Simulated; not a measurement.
**Monolayer T-TaS2: surface electronic structure**

Wanted: the bands by layer, the work function or ionisation potential, and valence spectra of monolayer T-TaS2. The plain 1×1 cell leaves out the charge-density wave that the real sheet forms.

Method: DFT, PBE, plane-wave PAW, default files, scalar-relativistic, in the first sound run; inputs show where later runs differ.

## 1. The starting structure

Symmetry: P-3m1, No. 164, trigonal system. The conventional cell has a = 3.350 Å, b = 3.350 Å, c = 5.860 Å, α = 90.00°, β = 90.00°, γ = 120.00°. Nearest to Ta lie 6 S at 2.43 Å. S has 3 Ta at 2.43 Å nearest. Farther neighbours and most contacts between anions are not listed.

As a file:

```cif
data_structure
_symmetry_space_group_name_H-M 'P-3m1'
_symmetry_Int_Tables_number 164
_cell_length_a 3.3500
_cell_length_b 3.3500
_cell_length_c 5.8600
_cell_angle_alpha 90.000
_cell_angle_beta 90.000
_cell_angle_gamma 120.000
_cell_volume 56.95
loop_
_atom_site_label
_atom_site_type_symbol
_atom_site_symmetry_multiplicity
_atom_site_Wyckoff_symbol
_atom_site_fract_x
_atom_site_fract_y
_atom_site_fract_z
_atom_site_occupancy
Ta1 Ta 1 a 0.00000 0.00000 0.00000 1
S1 S 2 d 0.66667 0.33333 0.75000 1
```

## 2. The crystal that the slab is cut from

The crystal itself, as given and without relaxation, is the reference for what the surface changes.

Contents of input.yaml:

```yaml
crystal:
  lattice:
    - [3.35, 0.0, 0.0]
    - [-1.675, 2.9011851027, 0.0]
    - [0.0, 0.0, 5.86]
  atoms:
    - { symbol: Ta, position: [0.0, 0.0, 0.0] }
    - { symbol: S, position: [0.6666666667, 0.3333333333, 0.75] }
    - { symbol: S, position: [0.3333333333, 0.6666666667, 0.25] }
kpoints:
  mp_grid: { grid: [12, 12, 6] }
scf:
  occupations: { method: fermi_dirac, width: 0.02 }
  n_extra_bands: 12
hamiltonian:
  xc: pbe
  pseudopotentials: { kind: paw }
output:
  forces: true
  stress: true
  efg: { contact_densities: true }
  dos:
    projected: true
    de: 0.05
    e_range: [-30, 12]
    nscf_kmesh: { grid: [12, 12, 8] }
```

The run is started by

```sh
$ dft run input.yaml --threads 2 --pin off --max-ram 4096MiB --backend cpu --events-out ev --progress --plain --runs-dir out
```

Numbers of over 12 decimals in the logs are rounded to 6 here.

What it wrote:

```text
scf.n_extra_bands = 12 over 13 filled bands (N_el = 25.0): the run solves 25 bands
Ta: output.efg is read without spin–orbit coupling, which moves field gradients at and beside such atoms by some per cent and up to a factor of two; PAW files take it under magnetization.noncollinear and magnetization.spin_orbit
Engine: dft, x86_64-unknown-linux-gnu
Pseudopotentials: kind: paw
Pseudopotential: Ta, paw, valence charge 13, recommended cutoff 420 eV (normal), Ta.paw
Pseudopotential: S, paw, valence charge 6, recommended cutoff 420 eV (normal), S.paw
Functional definition: PBE
  parameter kappa = 0.804
  parameter beta = 0.066725
  exchange = pbe_x(kappa = kappa, mu = beta*pi^2/3)
  correlation = pbe_c(beta = beta)
Crystal: 3 atoms, lattice volume = 56.953 Å³
Basis set: ecut = 420 eV, 1135 PW (Γ), exchange–correlation on 48×48×80 points (8 copies of the dense FFT grid, shifted against one another)
Bands: 25, of which v1, the nominal top of the filled ones, is band 13 counted from 1 (12 counted from 0)
Symmetry: 12 space group operations
Space group: P-3m1 (ITA 164), of the structure as read, at distance tolerance 3.8e-5 Å
k-points: 100 of 864
Non-local potential: Ta, projectors of the file, l = 0: 3, l = 1: 2, l = 2: 2, l = 3: 1
Non-local potential: S, projectors of the file, l = 0: 2, l = 1: 2, l = 2: 2
PAW form: soft (Blöchl's): semilocal exchange-correlation on the pseudo side does not see the compensation charge
PAW one-centre angular grid: Ta, 590 points (default); XC on 64 Gauss nodes
PAW one-centre angular grid: S, 110 points (default); XC on 64 Gauss nodes
Initial density: superposition of atomic densities (neutral atoms: chi_scale 0, normalization atom), corrected by the library's trained network
Initial wavefunctions: pseudopotential atomic-orbital guess
Functional: x = pbe(κ = 0.804, μ = 0.219515), c = pbe(β = 0.066725)
SCF iter   1: F=—  HF=-11739.360322 eV  |F-HF|=—  |Δ(HF+E_count)|=         —  Δρ=2.19e-3  dr2=2.86e-3  ethr=1.77e-3  ⟨swp⟩=6.0  Hψ=13638  notcnv=0  defer=154
preconditioner: auto → LDOS  [metal: Δε(μ)=0.009 eV  Ē_g=13.403 eV  σ=0.020 eV  W_gap=0.11  n_scr=10 (ndim 8)  ℏωp=20.3 eV  f_vac=0.012  D(μ)=2.04/eV (n_scr^D=22)  β→1.0]
SCF iter   2: F=—  HF=-11739.359805 eV  |F-HF|=—  |Δ(HF+E_count)|=   5.18e-4  Δρ=1.50e-3  dr2=2.87e-3  ethr=1.14e-5  ⟨swp⟩=2.0  Hψ=4628  notcnv=0  defer=664
SCF iter   3: F=—  HF=-11739.359031 eV  |F-HF|=—  |Δ(HF+E_count)|=   7.74e-4  Δρ=2.49e-4  dr2=4.74e-5  ethr=1.14e-5  ⟨swp⟩=2.0  Hψ=2946  notcnv=0  defer=664
SCF iter   4: F=—  HF=-11739.359099 eV  |F-HF|=—  |Δ(HF+E_count)|=   6.86e-5  Δρ=6.74e-5  dr2=2.16e-6  ethr=1.90e-7  ⟨swp⟩=2.0  Hψ=2646  notcnv=0  defer=664
SCF iter   5: F=—  HF=-11739.359099 eV  |F-HF|=—  |Δ(HF+E_count)|=   4.98e-8  Δρ=1.57e-5  dr2=1.47e-7  ethr=8.62e-9  ⟨swp⟩=2.4  Hψ=2611  notcnv=0  defer=664
SCF iter   6: F=-11739.359099 eV  HF=-11739.359099 eV  |F-HF|=8.27e-9  |Δ(HF+E_count)|=   2.61e-8  Δρ=3.62e-6  dr2=1.21e-8  ethr=4.00e-10  ⟨swp⟩=10.1  Hψ=11610  notcnv=0
SCF 1 converged in 6 iterations: F = -11739.359099 eV  dr2 = 1.21e-8
  greatest PAW one-centre occupation: 0.999 electrons in one spin orbital (limit 2), on the Ta atom at site 0 (counted from 0), in its partial waves of l = 0
NSCF: frozen V_eff on 131 k-points
SCF converged after 6 iterations
Free energy (F): -11739.359099 eV
Harris-Foulkes:  -11739.359099 eV  (|F-HF|=8.27e-9)
Internal energy: -11739.356495 eV  (E = F + TS)
E sigma→0 (E₀):  -11739.357797 eV
Entropy (-TS):   -0.002604 eV (-0.868 meV/atom)
Fermi energy:    10.714339 eV
--- Per-component energies (eV) ---
  E_band       = -185.654090
  E_kinetic    = 583.917226
  E_local      = -1416.722821  (includes V_loc(G=0)·N_el)
  E_nonlocal   = 71.704070
  E_hartree    = 540.128877
  E_xc         = -414.574265
  E_vxc        = -381.425381  (∫ρ·V_xc dr)
  E_paw        = -9597.599814  (= ΣΔE_a)
  E_vpaw       = -123.380774  (= ΣTr[D̂ρ^β])
  E_aug_tail   = 0.000137  (compensation charges beyond the density's cutoff)
  E_ewald      = -1506.209906
  E_smearing   = -0.002604  (= −TS)
  E_closure    = -0.000000  (closes the sum)
  Σ components = -11739.359099   (vs F -11739.359099, Δ=0.00e0)
--- Forces (eV/Å), atoms counted from 1 ---
  atom   1  Ta    -0.00000000     0.00000000     0.00000000
  atom   2  S     -0.00000000     0.00000000    -1.23401824
  atom   3  S      0.00000000    -0.00000000     1.23401824
  max |Σ_I F_I| component: 5.18e-31 eV/Å
--- Stress (GPa, compression-positive) ---
        7.518836      -0.000000       0.000000
       -0.000000       7.518836       0.000000
        0.000000       0.000000      12.440394
  P = ⅓ Tr σ = 9.1594 GPa (91.594 kbar)
--- PAW observables at the nuclei: V_zz in 10²¹ V/m², potentials from the cell's mean, atoms counted from 1 ---
  atom   1  Ta V_zz =   -17.430297   η = 0.0000   by run symmetry: allowed
            electrostatic potential = -14488.447212 V   contact ρ = 8154476.846943 e/Å³
  atom   2  S  V_zz =    -1.706323   η = 0.0000   by run symmetry: allowed
            electrostatic potential = -1637.879090 V   contact ρ = 19769.135154 e/Å³
  atom   3  S  V_zz =    -1.706323   η = 0.0000   by run symmetry: allowed
            electrostatic potential = -1637.879090 V   contact ρ = 19769.135154 e/Å³
--- Band table (eV; the first three rows and the last of 100) ---
  k-point 0: bands = [... 9 lower, 9.3440, 9.8885, 9.8885, 10.7250, 10.7250, 10.9819, 14.7829, 14.7829, ... 8 higher]
  k-point 1: bands = [... 9 lower, 8.7198, 9.8533, 9.8533, 10.7179, 10.7179, 11.3722, 14.8822, 14.8822, ... 8 higher]
  k-point 2: bands = [... 9 lower, 7.6948, 9.7851, 9.7851, 10.7033, 10.7033, 11.8032, 15.0902, 15.0902, ... 8 higher]
  k-point 99: bands = [... 9 lower, 6.9021, 7.1406, 7.1406, 11.9513, 12.1638, 12.1638, 15.7852, 15.7852, ... 8 higher]
```

It took 10 s on 2 threads of AMD EPYC 7R43, shared host; peak memory 0.51 GiB; 18 s of CPU time.

Reading the cycles: dr2 is the Hartree energy of the density residual (eV), the measure of convergence; HF is the Harris–Foulkes estimate of the energy, which meets the free energy F at convergence.

This run has no spin polarisation although its electron count is odd.

This step gave:

```
free energy                                    : -11739.3591 eV
energy at zero smearing                        : -11739.3578 eV
smearing term TS                               : 0.002604 eV
Fermi energy                                   : 10.71 eV
symmetry operations                            : 12
pressure                                       : 9.159 GPa
zero of energy                                 : Fermi level
share of occupied states in no projected shell : 0.0111 of the occupied states in the window
DOS at the Fermi level                         : 1.766 states/eV/cell
```

This run's widths, added to any smearing of the DOS itself: Gaussian 0.6 eV, Lorentzian 0.05 eV plus 0.03 an eV of depth. Intensity against binding energy, zero at the Fermi level; values in % of the maximum within 13 eV:

| binding energy (eV) | 150 eV | 1486.7 eV | 2984.3 eV | 9251.7 eV |
| --- | --- | --- | --- | --- |
| -1 | 0.552 | 0.576 | 0.541 | 0.392 |
| 0 | 9.60 | 23.8 | 24.4 | 16.9 |
| 1 | 11.2 | 15.2 | 14.7 | 10.0 |
| 2 | 48.2 | 23.7 | 17.9 | 10.8 |
| 3 | 70.3 | 38.1 | 30.1 | 19.4 |
| 4 | 96.3 | 84.9 | 76.8 | 51.4 |
| 5 | 61.2 | 49.0 | 43.7 | 30.8 |
| 6 | 48.6 | 40.3 | 36.5 | 27.6 |
| 7 | 13.7 | 12.3 | 11.4 | 9.32 |
| 8 | 1.72 | 1.64 | 1.54 | 1.30 |
| 9 | 1.13 | 1.25 | 1.20 | 1.10 |
| 10 | 1.26 | 1.58 | 1.55 | 1.50 |
| 11 | 2.14 | 2.93 | 2.92 | 2.91 |
| 12 | 7.70 | 10.9 | 10.9 | 10.9 |
| 13 | 73.0 | 105 | 105 | 105 |
| 14 | 35.6 | 51.4 | 52.1 | 55.1 |
| 15 | 9.57 | 13.3 | 13.8 | 16.2 |
| 16 | 1.94 | 2.72 | 2.76 | 3.02 |

Maxima picked by a test of local sharpness, so broad peaks and shoulders can be missing; peaks within 0.45 eV of a curve's cut are left out. Valence peaks, by row:

| photon energy (eV) | binding energy (eV) | height (% of the maximum within 13 eV) | main shell | its share (%) |
| --- | --- | --- | --- | --- |
| 150 | 13.25 | 82.01 | S 3s | 95.65 |
| 150 | 5.35 | 66.4 | S 3p | 90.8 |
| 150 | 4.15 | 100 | S 3p | 89.89 |
| 150 | 2.65 | 77.87 | S 3p | 94.98 |
| 150 | 0.4 | 14.73 | S 3p | 75.21 |
| 1487 | 13.25 | 120.1 | S 3s | 84.46 |
| 1487 | 5.3 | 50.16 | Ta 5d | 58.28 |
| 1487 | 4.15 | 91.02 | Ta 5d | 67.12 |
| 1487 | 2.75 | 39.67 | S 3p | 47.6 |
| 1487 | 0.35 | 35.17 | Ta 5d | 87.65 |
| 2984 | 13.25 | 120.4 | S 3s | 83.21 |
| 2984 | 5.3 | 44.17 | Ta 5d | 70.74 |
| 2984 | 4.15 | 82.83 | Ta 5d | 78.84 |
| 2984 | 2.75 | 30.74 | Ta 5d | 59.64 |
| 2984 | 0.35 | 35.88 | Ta 5d | 91.84 |
| 9252 | 13.25 | 120.2 | S 3s | 86.22 |
| 9252 | 5.25 | 31.16 | Ta 5d | 68.04 |
| 9252 | 4.15 | 55.56 | Ta 5d | 79.68 |
| 9252 | 0.35 | 24.88 | Ta 5d | 89.78 |

Recipe: projected DOS times atomic cross section and asymmetry factor (linear light, 10° from the polarisation), occupied states only, Fermi edge at 77 K, a Lorentzian width of 0.05 eV growing by 0.03 eV per eV of binding energy, and a resolution of 0.6 eV. The files freeze Ta 4f, so the spectra stop above those lines. Curves are cut 10 eV under the photon energy, above any shell that the free atom's threshold puts out of reach, or at the lower edge of the window: 16.7 eV at 150 eV, 16.7 eV at 1486.7 eV, 16.7 eV at 2984.3 eV and 16.7 eV at 9251.7 eV. Matrix elements of the solid and inelastic losses aren't modelled, nor non-dipole terms, which matter above 3 keV.

How the area divides among the shells (%):

| shell | 150 eV | 1486.7 eV | 2984.3 eV | 9251.7 eV |
| --- | --- | --- | --- | --- |
| Ta 6s | 0.4 | 1.5 | 2.5 | 7.3 |
| Ta 5d | 3.5 | 41.8 | 47.7 | 38.6 |
| S 3s | 28.9 | 38.5 | 40.6 | 50.2 |
| S 3p | 67.2 | 17.9 | 8.7 | 2.9 |

At the Fermi level the DOS is 1.77 states/eV a cell, and on the broadened curves Ta 5d holds 70 % of the total there.

## 3. Relaxation

System of this step: TaS2. The cell holds 3 atoms: 2 S and 1 Ta. Cell: a = 3.350 Å, b = 3.350 Å, c = 17.930 Å, α = 90.0°, β = 90.0°, γ = 120.0°. It derives from TaS2. How the cell was made: sheets cut from a layered crystal; 1 sheet. Regions: L1, 1 atom (1 S); L2, 1 atom (1 Ta); L3, 1 atom (1 S). Vacuum lies along c.

Levels and vacuum steps follow bond lengths, so the atoms are relaxed first. A dispersion term is on.

Contents of input.yaml:

```yaml
crystal:
  lattice:
    - [3.35, 0.0, 0.0]
    - [-1.675, 2.901185103, 0.0]
    - [0.0, 0.0, 17.93]
  atoms:
    - { symbol: S, position: [0.333333333, 0.666666667, 0.581706637] }
    - { symbol: Ta, position: [0.0, 0.0, 0.5], spin: -0.6 }
    - { symbol: S, position: [0.666666667, 0.333333333, 0.418293363] }
magnetization:
  spin_polarized: true
kpoints:
  mp_grid: { grid: [6, 6, 1] }
scf:
  occupations: { method: fermi_dirac, width: 0.02 }
  n_extra_bands: 8
hamiltonian:
  xc: pbe
  pseudopotentials: { kind: paw }
  dispersion: d3bj
output:
  forces: true
  write_potential: true
  volumetric_format: []
relax:
  f_tol: 0.03
  max_steps: 45
```

What it wrote:

```text
[...]
Crystal: 3 atoms, lattice volume = 174.261 Å³
Basis set: ecut = 420 eV, 3455 PW (Γ), exchange–correlation on 48×48×240 points (8 copies of the dense FFT grid, shifted against one another)
Bands: 21, of which v1, the nominal top of the filled ones, is band 13 counted from 1 (12 counted from 0)
Symmetry: 12 space group operations
[...]
k-points: 7 of 36
[...]
Starting moments: Σ|m| = 0.6 μB on 1 of 3 sites
[...]
SCF iter   1: F=—  HF=-11740.886015 eV  |F-HF|=—  |Δ(HF+E_count)|=         —  Δρ=1.52e-2 (↑1.42e-2 ↓1.52e-2)  dr2=1.86e0  dr2_m=8.21e-3  M=-0.492 μB ∫|m|=0.500 μB  β_m=0.30  ethr=3.10e-3  ⟨swp⟩=9.4  Hψ=2042  notcnv=0
[...]
SCF iter   2: F=—  HF=-11740.253984 eV  |F-HF|=—  |Δ(HF+E_count)|=   6.32e-1  Δρ=7.74e-3 (↑7.45e-3 ↓7.74e-3)  dr2=3.46e-1  dr2_m=5.29e-3  M=-0.411 μB ∫|m|=0.428 μB  β_m=0.39  ethr=3.10e-3  ⟨swp⟩=3.0  Hψ=608  notcnv=0  defer=39
[...]
spin=Collinear: LDOS preconditioning applied to the charge; magnetization (m = ρ↑ − ρ↓) channel mixes plain (no charge-response kernel on spin).
SCF iter   3: F=—  HF=-11740.171292 eV  |F-HF|=—  |Δ(HF+E_count)|=   8.27e-2  Δρ=3.64e-3 (↑3.64e-3 ↓3.49e-3)  dr2=4.96e-2  dr2_m=4.06e-3  M=-0.290 μB ∫|m|=0.324 μB  β_m=0.60  ethr=1.38e-3  ⟨swp⟩=2.3  Hψ=463  notcnv=0  defer=46
[...]
SCF iter  11: F=-11740.228424 eV  HF=-11740.228424 eV  |F-HF|=3.35e-10  |Δ(HF+E_count)|=   5.49e-9  Δρ=1.92e-7 (↑1.92e-7 ↓1.82e-7)  dr2=1.64e-11  dr2_m=5.04e-11  M=-0.000 μB ∫|m|=0.000 μB  ethr=2.13e-12  ⟨swp⟩=5.9  Hψ=1646  notcnv=0
WARN: the starting moments were not kept: the SCF closed with an absolute magnetisation of 2.2e-5 μB, where they sum to 0.6 μB in size (1 site). That is at most 0.1 of that sum. Measured as dr2_m measures the in/out step, that magnetisation stands 5.8e-11 eV from none, at or under the dr2_threshold of 2.3e-5 eV: it is no larger than a step whose dr2_m would equal this threshold. The system may hold no moment; this SC [...]
SCF 1 converged in 11 iterations: F = -11740.228424 eV  dr2 = 1.64e-11
[...]
relax step   1: F+E_penalty+E_count = -11740.22842360 eV  Δ(F+E_penalty+E_count) = +0.000e0 eV  max|allowed force component| = 1.039e0 eV/Å  Δτ_max = 0.0000 Å  (11 SCF iters, dr2 threshold 2.25e-5 eV, accepted)
[...]
Starting moments: Σ|m| = 0.6 μB on 1 of 3 sites; this step starts from the density that it was given
[...]
iter 1 solved again at ethr=2.94e-4 eV; its pass at ethr=3.10e-3 eV (dr2=7.36e-2 eV) is discarded
[...]
SCF iter   6: F=-11740.282353 eV  HF=-11740.282354 eV  |F-HF|=8.16e-7  |Δ(HF+E_count)|=   2.17e-5  Δρ=9.37e-6 (↑9.37e-6 ↓9.10e-6)  dr2=1.08e-6  dr2_m=2.33e-10  M=-0.000 μB ∫|m|=0.000 μB  ethr=4.45e-8  ⟨swp⟩=9.6  Hψ=2131  notcnv=0
the starting moments were not kept: the SCF closed with an absolute magnetisation of 2.0e-4 μB, where they sum to 0.6 μB in size (1 site). That is at most 0.1 of that sum. Measured as dr2_m measures the in/out step, that magnetisation stands 4.2e-9 eV from none, at or under the dr2_threshold of 6.8e-5 eV: it is no larger than a step whose dr2_m would equal this threshold.
SCF 2 converged in 6 iterations: F = -11740.282353 eV  dr2 = 1.08e-6
relax step   2: F+E_penalty+E_count = -11740.28235310 eV  Δ(F+E_penalty+E_count) = -5.393e-2 eV  max|allowed force component| = 4.119e-1 eV/Å  Δτ_max = 0.0989 Å  (6 SCF iters, dr2 threshold 6.75e-5 eV, accepted)
SCF iter   1: F=—  HF=-11740.293060 eV  |F-HF|=—  |Δ(HF+E_count)|=         —  Δρ=4.92e-4 (↑4.92e-4 ↓4.92e-4)  dr2=2.27e-3  dr2_m=3.00e-9  M=-0.000 μB ∫|m|=0.000 μB  β_m=0.65  ethr=2.50e-4  ⟨swp⟩=3.8  Hψ=775  notcnv=0  defer=44
[...]
SCF iter   9: F=-11740.294633 eV  HF=-11740.294633 eV  |F-HF|=6.96e-9  |Δ(HF+E_count)|=   2.71e-8  Δρ=6.36e-7 (↑6.36e-7 ↓6.11e-7)  dr2=7.74e-9  dr2_m=7.56e-12  M=0.000 μB ∫|m|=0.000 μB  ethr=1.69e-10  ⟨swp⟩=7.1  Hψ=1698  notcnv=0
[...]
SCF 3 converged in 9 iterations: F = -11740.294633 eV  dr2 = 7.74e-9
relax step   3: F+E_penalty+E_count = -11740.29463274 eV  Δ(F+E_penalty+E_count) = -1.228e-2 eV  max|allowed force component| = 4.755e-3 eV/Å  Δτ_max = 0.0310 Å  (9 SCF iters, dr2 threshold 1.06e-5 eV, accepted)
[...]
SCF iter   2: F=-11740.294633 eV  HF=-11740.294633 eV  |F-HF|=3.27e-11  |Δ(HF+E_count)|=  9.17e-10  Δρ=2.01e-7 (↑2.01e-7 ↓1.40e-7)  dr2=9.66e-11  dr2_m=2.48e-11  M=0.000 μB ∫|m|=0.000 μB  ethr=2.08e-12  ⟨swp⟩=5.4  Hψ=1560  notcnv=0
[...]
SCF 4 converged in 2 iterations: F = -11740.294633 eV  dr2 = 9.66e-11
relax step   4: F+E_penalty+E_count = -11740.29463274 eV  Δ(F+E_penalty+E_count) = -5.823e-9 eV  max|allowed force component| = 4.817e-3 eV/Å  Δτ_max = 0.0000 Å  (2 SCF iters, accepted)
NSCF: frozen V_eff on 7 k-points
the band table was solved once a step of the walk had ended and its energy, with any forces and stress, was formed, with the checks that follow a solve (2368 applications of the Hamiltonian). They found nothing against the state; the energy, forces and stress were not computed again (output.eigenvalues in the input reference)
WARN: The output density's exchange-correlation potential varies sharply where the density is thin. Do not read a vacuum level from v_tot or v_xc, or from such a field of the output density. On a cell that repeats whose density bears no net charge and no dipole along the vacuum's axis use v_es (v_loc + v_h of the components); under efield.dipole_correction with no amplitude use v_es + v_field, which holds any externa [...]
SCF converged after 2 iterations
Magnetization: 0.0000 μB (12.5000 up, 12.5000 down)
Absolute magnetization: 0.0000 μB (∫|ρ↑−ρ↓|, with the PAW one-centre terms)
[...]
Per-site moments (μB) at R_I (Å): [(3.562569777502507e-6, 1.018011), (1.9613513879003288e-5, 1.018011), (3.5625697774907954e-6, 1.018011)]
Free energy (F): -11740.294633 eV
[...]
Internal energy: -11740.286769 eV  (E = F + TS)
E sigma→0 (E₀):  -11740.290701 eV
Entropy (-TS):   -0.007864 eV (-2.621 meV/atom)
Fermi energy:    0.260015 eV
[...]
--- Forces (eV/Å), atoms counted from 1 ---
  atom   1  S      0.00000000     0.00000000     0.00481721
  atom   2  Ta    -0.00000000    -0.00000000     0.00000000
  atom   3  S     -0.00000000    -0.00000000    -0.00481721
  max |Σ_I F_I| component: 5.27e-31 eV/Å
--- Band table (eV; the first three rows and the last of 14) ---
  k-point 0 ↑: bands = [... 9 lower, -2.5513, -0.6071, -0.6071, 0.2685, 0.2685, 0.5145, 4.1480, 4.1480, ... 4 higher]
  k-point 1 ↑: bands = [... 9 lower, -2.7425, -1.9541, -1.5471, 0.0271, 1.3116, 1.3231, 3.4452, 4.1133, ... 4 higher]
  k-point 2 ↑: bands = [... 9 lower, -3.5805, -2.4489, -1.9089, -0.7321, 2.1817, 2.2870, 4.4366, 4.4799, ... 4 higher]
  k-point 6 ↓: bands = [... 9 lower, -3.5119, -3.5119, -3.3390, 1.5749, 1.7754, 1.7754, 4.5448, 4.5448, ... 4 higher]
--- Relaxed structure (4 steps of the walk, 4 accepted, 0 SCFs on fresh bases) ---
  F+E_penalty+E_count = -11740.29463274 eV   max|allowed force component| = 4.817e-3 eV/Å
  atoms:
    - { symbol: S, position: [0.333333, 0.666667, 0.585492] }
    - { symbol: Ta, position: [0, 0, 0.5] }
    - { symbol: S, position: [0.666667, 0.333333, 0.414508] }
```

Run time: 10 s. Hardware: 2 threads; peak memory 0.46 GiB; 19 s of CPU time.

Step by step:

| step | energy less that of the first step (eV) | largest force component (eV/Å) |
| --- | --- | --- |
| 1 | 0.0000 | 1.0394 |
| 2 | -0.0539 | 0.4119 |
| 3 | -0.0662 | 0.0048 |
| 4 | -0.0662 | 0.0048 |

Forces are held to the 12 operations that the run works with; a distortion that breaks them can't arise in this run.

The atoms that moved most (Å):

| atom | dx | dy | dz | length |
| --- | --- | --- | --- | --- |
| S1 | 0.000 | 0.000 | 0.068 | 0.068 |
| S3 | 0.000 | 0.000 | -0.068 | 0.068 |

The relaxed structure:

```xyz
3
Lattice="3.3500 0.0000 0.0000 -1.6750 2.9012 0.0000 0.0000 0.0000 17.9300" Properties=species:S:1:pos:R:3
S     0.0000    1.9341   10.4979
Ta    0.0000    0.0000    8.9650
S     1.6750    0.9671    7.4321
```

This step gave:

```
free energy               : -11740.2946 eV
energy at zero smearing   : -11740.2907 eV
smearing term TS          : 0.007864 eV
Fermi energy              : 0.2600 eV
work function, upper face : 4.883 eV
work function, lower face : 4.883 eV
```

The relaxation ends 22 meV an atom lower, with a largest force component of 0.0048 eV/Å. No moment survives the cycle: this start ends non-magnetic.

[end of part 1 of 4]

[Logs are printed without paths, hosts, clocks, repeated set-up lines and the standing remarks that a program may print on its own settings, such as how far it seeks lower states.]

[Hosts, paths, dates, database ids (printed as entryN), source tags and the programs' standing remarks are cut or masked in the printed files.]

[Maps of the electrostatic potential energy from the program leave out the sawtooth potential of an applied field or a dipole correction, so their vacuum need not be flat; work functions include it.]
